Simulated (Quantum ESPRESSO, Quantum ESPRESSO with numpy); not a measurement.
Entries from a set of simulations; values are calculated unless marked as measured.

```cif
data_rbbr
_symmetry_space_group_name_H-M 'Pm-3m'
_symmetry_Int_Tables_number 221
_cell_length_a 3.9665
_cell_length_b 3.9665
_cell_length_c 3.9665
_cell_angle_alpha 90.000
_cell_angle_beta 90.000
_cell_angle_gamma 90.000
_cell_volume 62.40
loop_
_atom_site_label
_atom_site_type_symbol
_atom_site_symmetry_multiplicity
_atom_site_Wyckoff_symbol
_atom_site_fract_x
_atom_site_fract_y
_atom_site_fract_z
_atom_site_occupancy
Rb1 Rb 1 a 0.00000 0.00000 0.00000 1
Br1 Br 1 b 0.50000 0.50000 0.50000 1
_calc_subject 'What limits the mobility in RbBr'
_calc_method 'DFT LDA, scalar-relativistic, plane waves, PseudoDojo stringent norm-conserving pseudopotentials'
_calc_program 'Quantum ESPRESSO 7.5 and Quantum ESPRESSO with numpy post-processing'
_calc_settings_of_one_run 'cutoff 76 Ry, 6×6×6 k-mesh, fixed occupations, acoustic sum rule “simple”, q direction (1, 0, 0)'
_calc_notes 'The continuum model cannot tell whether a carrier traps itself on a few atoms, as holes do in many halides and oxides. Two models stand side by side: the polaron model dresses the carrier and counts polar modes alone, while the relaxation-time model keeps the bare mass and adds acoustic and impurity scattering, so their mobilities need not agree. Hellwarth’s formula also reads low where kT is well under the phonon energy, by about 3kT/2ħω. These are closed-form models on parabolic, isotropic bands, good for trends. They leave out intervalley, optical deformation and piezoelectric scattering, so where polar coupling is weak the mobilities can be several times too high, for holes up to ten times. Semilocal functionals usually give gaps that are too small, and light masses that are too light along with them. Spin–orbit coupling is left out, which can shift and split bands of the heavier elements.'
_calc_electron_polaron 'α = 2.6, binding 43.9 meV, Hellwarth mobility (polar modes) 38.1 cm²/Vs at 300 K'
_calc_hole_polaron 'α = 5.98, binding 109 meV, Hellwarth mobility (polar modes) 2.51 cm²/Vs at 300 K'
_calc_electron_mobility_model_300_k_1e17_cm_minus3 '56.1 cm²/Vs'
_calc_electron_hydrogenic_level '82.9 meV, effective-mass donor or acceptor, conductivity mass and static constant'
_calc_electron_bohr_radius '12.7 Å'
```

Wall times in the study that this comes from, which may hold more runs than are used here (LDA, RbBr, 2 atoms, cutoff 76 Ry), on shared hosts:

| program | run | k-mesh | dense mesh | hardware | runs | wall time |
| --- | --- | --- | --- | --- | --- | --- |
| Quantum ESPRESSO's pw.x | SCF | 4×4×4 | – | 4 MPI ranks of Arm Neoverse V1 | 7 | 4.1 to 6.5 s each |
| Quantum ESPRESSO's pw.x | cell relaxation | 6×6×6 | – | 4 MPI ranks of Arm Neoverse V1 | 1 | 55 s |
| Quantum ESPRESSO's pw.x | SCF | 6×6×6 | – | 4 MPI ranks of Arm Neoverse V1 | 1 | 8 s |
| Quantum ESPRESSO's pw.x | states at fixed density | 16×16×16 | 16×16×16 | 4 MPI ranks of Arm Neoverse V1 | 1 | 38 s |
| Quantum ESPRESSO's pw.x | bands at fixed density | – | – | 4 MPI ranks of Arm Neoverse V1 | 8 | 1.5 to 44 s each |
| Quantum ESPRESSO's ph.x | phonons by linear response | 6×6×6 | – | 4 MPI ranks of Arm Neoverse V1 | 1 | 2.4 min |
| Quantum ESPRESSO's dynmat.x | zone-centre modes, IR and Raman | 6×6×6 | – | 1 thread of Arm Neoverse V1 | 2 | 0.46 s each |

Each time is that of one step. Some steps read the files of earlier runs, which need not all be listed here.

[Launcher and loader lines and one remark on files are left out of these logs.]

[Logs are printed without paths, hosts, clocks, repeated set-up lines and the standing remarks that a program may print on its own settings, such as how far it seeks lower states.]

[Hosts, paths, dates, database ids (printed as entryN), source tags and the programs' standing remarks are cut or masked in the printed files.]
